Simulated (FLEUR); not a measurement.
# Fixed-spin-moment curve of Fe3Ge with FLEUR, part 2 of 2

How stiff is the moment of Fe3Ge, and are there other minima?

FLEUR MaX-R8.1; PBE; all-electron FLAPW, Dirac cores, scalar-relativistic bands.

So far, magnetization (μB): step 2 (unconstrained state) 6.57.

## Step 4: Moment fixed at 6.647 μB

Two Fermi energies hold the total moment; the run starts from the free run's density.

inp.xml reads:

```
<?xml version="1.0" encoding="UTF-8" standalone="no"?>
<fleurInput fleurInputVersion="0.39">
   <comment>
      Fe3Ge
   </comment>
   <calculationSetup>
      <cutoffs Kmax="3.6" Gmax="10.8" GmaxXC="10.8" numbands="0"/>
      <scfLoop itmax="120" minDistance="0.00002" maxIterBroyd="15" imix="Anderson" alpha="0.05" precondParam="0.0" spinf="2.0" sdNocoIR="T"/>
      <coreElectrons ctail="T" frcor="F" kcrel="0" coretail_lmax="0"/>
      <xcFunctional name="pbe" relativisticCorrections="F"/>
      <magnetism jspins="2" fixed_moment="6.647"/>
      <soc l_soc="F" theta="0.0" phi="0.0" spav="F"/>
      <expertModes spex="0" secvar="F"/>
      <geometryOptimization l_f="F" forcealpha="1.0" forcemix="BFGS" epsdisp="0.00001" epsforce="0.00001"/>
      <ldaU l_linMix="F" mixParam="0.05" spinf="1.0"/>
   </calculationSetup>
   <cell>
      <bzIntegration valenceElectrons="62.0" mode="hist" fermiSmearingEnergy="0.00183747">
         <kPointListSelection listName="default-1"/>
         <xi:include xmlns:xi="http://www.w3.org/2001/XInclude" href="kpts.xml"> </xi:include>
      </bzIntegration>
      <xi:include xmlns:xi="http://www.w3.org/2001/XInclude" href="sym.xml"> </xi:include>
      <bulkLattice scale="1.0">
         <bravaisMatrix>
            <row-1>    6.9173434617558840     0.0000000000000000     0.0000000000000000</row-1>
            <row-2>    0.0000000000000000     6.9173434617558840     0.0000000000000000</row-2>
            <row-3>    0.0000000000000000     0.0000000000000000     6.9173434617558840</row-3>
         </bravaisMatrix>
      </bulkLattice>
   </cell>
   <atomSpecies>
      <species name="Iron (Fe) 2.800" element="Fe" atomicNumber="26">
         <mtSphere radius="2.38" gridPoints="787" logIncrement="0.016"/>
         <atomicCutoffs lmax="8" lnonsphr="6"/>
         <electronConfig flipSpins="F">
            <coreConfig>(1s1/2) (2s1/2) (2p1/2) (2p3/2)</coreConfig>
            <valenceConfig>(3s1/2) (3p1/2) (3p3/2) (4s1/2) (3d3/2) (3d5/2)</valenceConfig>
            <stateOccupation state="(3d3/2)" spinUp="1.4" spinDown="1.0"/>
            <stateOccupation state="(3d5/2)" spinUp="3.0" spinDown="0.6"/>
         </electronConfig>
         <energyParameters s="4" p="4" d="3" f="4"/>
         <lo type="SCLO" l="0" n="3" eDeriv="0"/>
         <lo type="SCLO" l="1" n="3" eDeriv="0"/>
      </species>
      <species name="Germanium (Ge)" element="Ge" atomicNumber="32">
         <mtSphere radius="2.38" gridPoints="787" logIncrement="0.016"/>
         <atomicCutoffs lmax="8" lnonsphr="6"/>
         <electronConfig flipSpins="F">
            <coreConfig>(1s1/2) (2s1/2) (2p1/2) (2p3/2) (3s1/2) (3p1/2) (3p3/2)</coreConfig>
            <valenceConfig>(4s1/2) (3d3/2) (3d5/2) (4p1/2) (4p3/2)</valenceConfig>
            <stateOccupation state="(4p1/2)" spinUp="0.333333" spinDown="0.333333"/>
            <stateOccupation state="(4p3/2)" spinUp="0.666667" spinDown="0.666667"/>
         </electronConfig>
         <energyParameters s="4" p="4" d="3" f="4"/>
      </species>
   </atomSpecies>
   <atomGroups>
      <atomGroup species="Iron (Fe) 2.800">
         <relPos label="                   1">.0000000000 1.000/2.000 1.000/2.000</relPos>
         <relPos label="                   2">1.000/2.000 1.000/2.000 .0000000000</relPos>
         <relPos label="                   3">1.000/2.000 .0000000000 1.000/2.000</relPos>
         <force calculate="T" relaxXYZ="TTT"/>
      </atomGroup>
      <atomGroup species="Germanium (Ge)">
         <relPos label="                   4">.0000000000 .0000000000 .0000000000</relPos>
         <force calculate="T" relaxXYZ="TTT"/>
      </atomGroup>
   </atomGroups>
   <output dos="F" band="F" slice="F">
      <bandDOS minEnergy="-.5*Htr" maxEnergy="0.5*Htr" sigma="0.015" storeEVData="T"/>
      <plotting iplot="0" polar="F">
         <plot TwoD="T" vec1="  1.0  0.0  0.0" vec2="  0.0  1.0  0.0" vec3="  0.0  0.0  1.0" zero="  0.0  0.0  0.0" file="plot"/>
      </plotting>
      <moessbauerParams electricFieldGradient="F" isomerShift="F" coreHyperfine="F" valenceHyperfine="F"/>
   </output>
</fleurInput>
```

The run is started by

```bash
> OMP_NUM_THREADS=1 mpirun -n 4 fleur_MPI > fleur.log
```

The log of the run:

```text
[banner, memory and clock lines left out]
Welcome to FLEUR        (www.flapw.de)
      MaX-Release 8.1          (www.max-centre.eu)

 ========== k-point set info ==========
 Selected k-point list: default-1
 k-point list type: mesh
 10 x 10 x 10
 Number of k points: 56

 [... set-up left out ...]
 Iteration:     1   Distance:       0.70943013 me/bohr^3
 Iteration:     2   Distance:       0.67863551 me/bohr^3
 Iteration:     3   Distance:       0.11451215 me/bohr^3
 Iteration:     4   Distance:       0.03132841 me/bohr^3
 Iteration:     5   Distance:       0.01697756 me/bohr^3
 Iteration:     6   Distance:       0.01434920 me/bohr^3
 Iteration:     7   Distance:       0.00533247 me/bohr^3
 Iteration:     8   Distance:       0.00156993 me/bohr^3
 Iteration:     9   Distance:       0.00054370 me/bohr^3
 Iteration:    10   Distance:       0.00037612 me/bohr^3
 Iteration:    11   Distance:       0.00003872 me/bohr^3
 Iteration:    12   Distance:       0.00001410 me/bohr^3

 ********************************************************************
 Run finished successfully
 Stop message:
   all done
 ********************************************************************

--- out.xml (last complete iteration) ---
<iteration numberForCurrentRun="   12" overallNumber="   35">
         [... left out ...]
         <bandgap value="0.0054570356" units="eV"/>
         <sumValenceSingleParticleEnergies value="-21.3019414229" units="Htr"/>
         <bandgap value="0.0008575504" units="eV"/>
         <sumValenceSingleParticleEnergies value="-43.1880607468" units="Htr"/>
         <FermiEnergy value="0.3858686218" units="Htr"/>
         <FixedTotalMoment fermiEnergyUp="0.3870647885" fermiEnergyDown="0.3858686218" units="Htr"/>
         [... left out ...]
         <magneticMomentsInMTSpheres units="muBohr">
            <globalMagMoment atomType="1" vec="0.00000   0.00000   2.29426"/>
            <globalMagMoment atomType="2" vec="0.00000   0.00000  -0.13973"/>
         </magneticMomentsInMTSpheres>
         [... left out ...]
         <totalEnergy value="    -5917.5004752880" units="Htr">
            <sumOfEigenvalues value="    -3408.2802842202">
               <coreElectrons value="-3365.0922234734"/>
               <valenceElectrons value="-43.1880607468"/>
            </sumOfEigenvalues>
         [... left out ...]
            <freeEnergy value="-5917.5014541851"/>
            <extrapolationTo0K value="-5917.5009647365"/>
         </totalEnergy>
         <densityConvergence units="me/bohr^3">
            <chargeDensity spin="1" distance="0.0000059229"/>
            <chargeDensity spin="2" distance="0.0000108965"/>
            <overallChargeDensity distance="0.0000104352"/>
            <spinDensity distance="0.0000140974"/>
         </densityConvergence>
      </iteration>
```

It took 11 s on 4 MPI ranks of AMD EPYC 9R45, shared host; peak memory 0.23 GiB.

Numbers from this step:

- magnetization: 6.647 μB

Its energy lies +0.4 meV a cell from the free run's.

## Step 5: Moment fixed at 5.539 μB

inp.xml: that of step 4 with these lines changed.

```diff
@@ -10,3 +10,3 @@
       <xcFunctional name="pbe" relativisticCorrections="F"/>
-      <magnetism jspins="2" fixed_moment="6.647"/>
+      <magnetism jspins="2" fixed_moment="5.539"/>
       <soc l_soc="F" theta="0.0" phi="0.0" spav="F"/>
```

The log of the run:

```text
[banner, memory and clock lines left out]
Welcome to FLEUR        (www.flapw.de)
      MaX-Release 8.1          (www.max-centre.eu)

 ========== k-point set info ==========
 Selected k-point list: default-1
 k-point list type: mesh
 10 x 10 x 10
 Number of k points: 56

 [... set-up left out ...]
 Iteration:     1   Distance:       9.54728442 me/bohr^3
 Iteration:     2   Distance:       9.12059952 me/bohr^3
 Iteration:     3   Distance:       1.49660489 me/bohr^3
 Iteration:     4   Distance:       0.65931879 me/bohr^3
 Iteration:     5   Distance:       0.45393008 me/bohr^3
[...]
<sumOfEigenvalues value="    -3408.4981654773">
               <coreElectrons value="-3365.2494552410"/>
               <valenceElectrons value="-43.2487102363"/>
            </sumOfEigenvalues>
         [... left out ...]
            <freeEnergy value="-5917.4960650295"/>
            <extrapolationTo0K value="-5917.4953352566"/>
         </totalEnergy>
         <densityConvergence units="me/bohr^3">
            <chargeDensity spin="1" distance="0.0000033981"/>
            <chargeDensity spin="2" distance="0.0000058743"/>
            <overallChargeDensity distance="0.0000055119"/>
            <spinDensity distance="0.0000078567"/>
         </densityConvergence>
      </iteration>
```

It took 16 s on 4 MPI ranks; peak memory 0.23 GiB; 64 s of CPU time.

Numbers from this step:

| Quantity | Value |
| --- | --- |
| magnetization | 5.539 μB |

Its energy lies +147.0 meV a cell from the free run's.

## Step 6: Moment fixed at 7.755 μB

inp.xml: that of step 5 with these lines changed.

```diff
@@ -10,3 +10,3 @@
       <xcFunctional name="pbe" relativisticCorrections="F"/>
-      <magnetism jspins="2" fixed_moment="5.539"/>
+      <magnetism jspins="2" fixed_moment="7.755"/>
       <soc l_soc="F" theta="0.0" phi="0.0" spav="F"/>
```

The log of the run:

```text
[banner, memory and clock lines left out]
Welcome to FLEUR        (www.flapw.de)
      MaX-Release 8.1          (www.max-centre.eu)

 ========== k-point set info ==========
 Selected k-point list: default-1
 k-point list type: mesh
 10 x 10 x 10
 Number of k points: 56

 [... set-up left out ...]
 Iteration:     1   Distance:      10.23212009 me/bohr^3
 Iteration:     2   Distance:       9.77999238 me/bohr^3
 Iteration:     3   Distance:       1.76618041 me/bohr^3
 Iteration:     4   Distance:       0.46629326 me/bohr^3
 Iteration:     5   Distance:       0.41647232 me/bohr^3
[...]
<sumOfEigenvalues value="    -3408.1005736464">
               <coreElectrons value="-3364.9307250624"/>
               <valenceElectrons value="-43.1698485840"/>
            </sumOfEigenvalues>
         [... left out ...]
            <freeEnergy value="-5917.4966045571"/>
            <extrapolationTo0K value="-5917.4963083095"/>
         </totalEnergy>
         <densityConvergence units="me/bohr^3">
            <chargeDensity spin="1" distance="0.0000053582"/>
            <chargeDensity spin="2" distance="0.0000116858"/>
            <overallChargeDensity distance="0.0000114588"/>
            <spinDensity distance="0.0000141149"/>
         </densityConvergence>
      </iteration>
```

It took 13 s on 4 MPI ranks; peak memory 0.25 GiB.

This step gave:

| Item | Value |
| --- | --- |
| magnetization | 7.755 μB |

Its energy lies +132.4 meV a cell from the free run's.

## Step 7: Moment fixed at 1.108 μB

inp.xml: that of step 6 with these lines changed.

```diff
@@ -10,3 +10,3 @@
       <xcFunctional name="pbe" relativisticCorrections="F"/>
-      <magnetism jspins="2" fixed_moment="7.755"/>
+      <magnetism jspins="2" fixed_moment="1.108"/>
       <soc l_soc="F" theta="0.0" phi="0.0" spav="F"/>
```

The log of the run:

```text
[banner, memory and clock lines left out]
Welcome to FLEUR        (www.flapw.de)
      MaX-Release 8.1          (www.max-centre.eu)

 ========== k-point set info ==========
 Selected k-point list: default-1
 k-point list type: mesh
 10 x 10 x 10
 Number of k points: 56

 [... set-up left out ...]
 Iteration:     1   Distance:      49.37930216 me/bohr^3
 Iteration:     2   Distance:      47.23547370 me/bohr^3
 Iteration:     3   Distance:       5.41146655 me/bohr^3
 Iteration:     4   Distance:       2.82376332 me/bohr^3
 Iteration:     5   Distance:       2.43546362 me/bohr^3
[...]
<sumOfEigenvalues value="    -3408.7716905365">
               <coreElectrons value="-3365.5031148796"/>
               <valenceElectrons value="-43.2685756570"/>
            </sumOfEigenvalues>
         [... left out ...]
            <freeEnergy value="-5917.4521261335"/>
            <extrapolationTo0K value="-5917.4504350621"/>
         </totalEnergy>
         <densityConvergence units="me/bohr^3">
            <chargeDensity spin="1" distance="0.2113024837"/>
            <chargeDensity spin="2" distance="0.1985058441"/>
            <overallChargeDensity distance="0.0392466349"/>
            <spinDensity distance="0.4081253743"/>
         </densityConvergence>
      </iteration>
```

The job ended after 93 s (4 MPI ranks; peak memory 0.25 GiB).

The run stopped without converging, so none of its numbers is a property of the system.

After 120 cycles the density distance stands at 0.41 me/bohr³, above the threshold of 2e-05.

## Step 8: All moments

The other moments were run in the same way.

The energy over the lowest by total spin moment:

| total spin moment (μB a cell) | energy over the lowest (meV a cell) |
| --- | --- |
| 0.00 | 1444 |
| 2.22 | 1077 |
| 3.32 | 733 |
| 4.43 | 405 |
| 5.54 | 147 |
| 6.57 | 0 |
| 6.65 | 0.386 |
| 7.75 | 132 |
| 8.86 | 720 |

Table of moment, largest sphere moment by total spin moment:

| total spin moment (μB a cell) | moment, largest sphere moment (μB) |
| --- | --- |
| 0.00 | 0 |
| 2.22 | 0.781 |
| 3.32 | 1.15 |
| 4.43 | 1.53 |
| 5.54 | 1.92 |
| 6.57 | 2.27 |
| 6.65 | 2.29 |
| 7.75 | 2.63 |
| 8.86 | 2.93 |

## Step 9: What came out

```
moment of the free run     : 6.57 μB a cell
moment of the lowest point : 6.57 μB a cell
energy of the spinless run : 1444 meV a cell over the lowest
```

In words: The lowest point lies 1444 meV a cell under the spinless run, in free energy at a smearing of 0.05 eV. The point at zero is the spinless run. Opposed orders, which also have no total moment, were not run. The runs at 1.108 μB failed or missed their target, so the curve is unknown there.

[Logs and program files are shortened in this print: banners, set-up blocks, solver, clock and traceback lines can be left out without a mark of their own.]

[Logs are printed without paths, hosts, clocks, repeated set-up lines and the standing remarks that a program may print on its own settings, such as how far it seeks lower states.]

[Hosts, paths, dates, database ids (printed as entryN), source tags and the programs' standing remarks are cut or masked in the printed files.]

[Where a cell is said to come from a database of computed structures, the database is the Materials Project.]
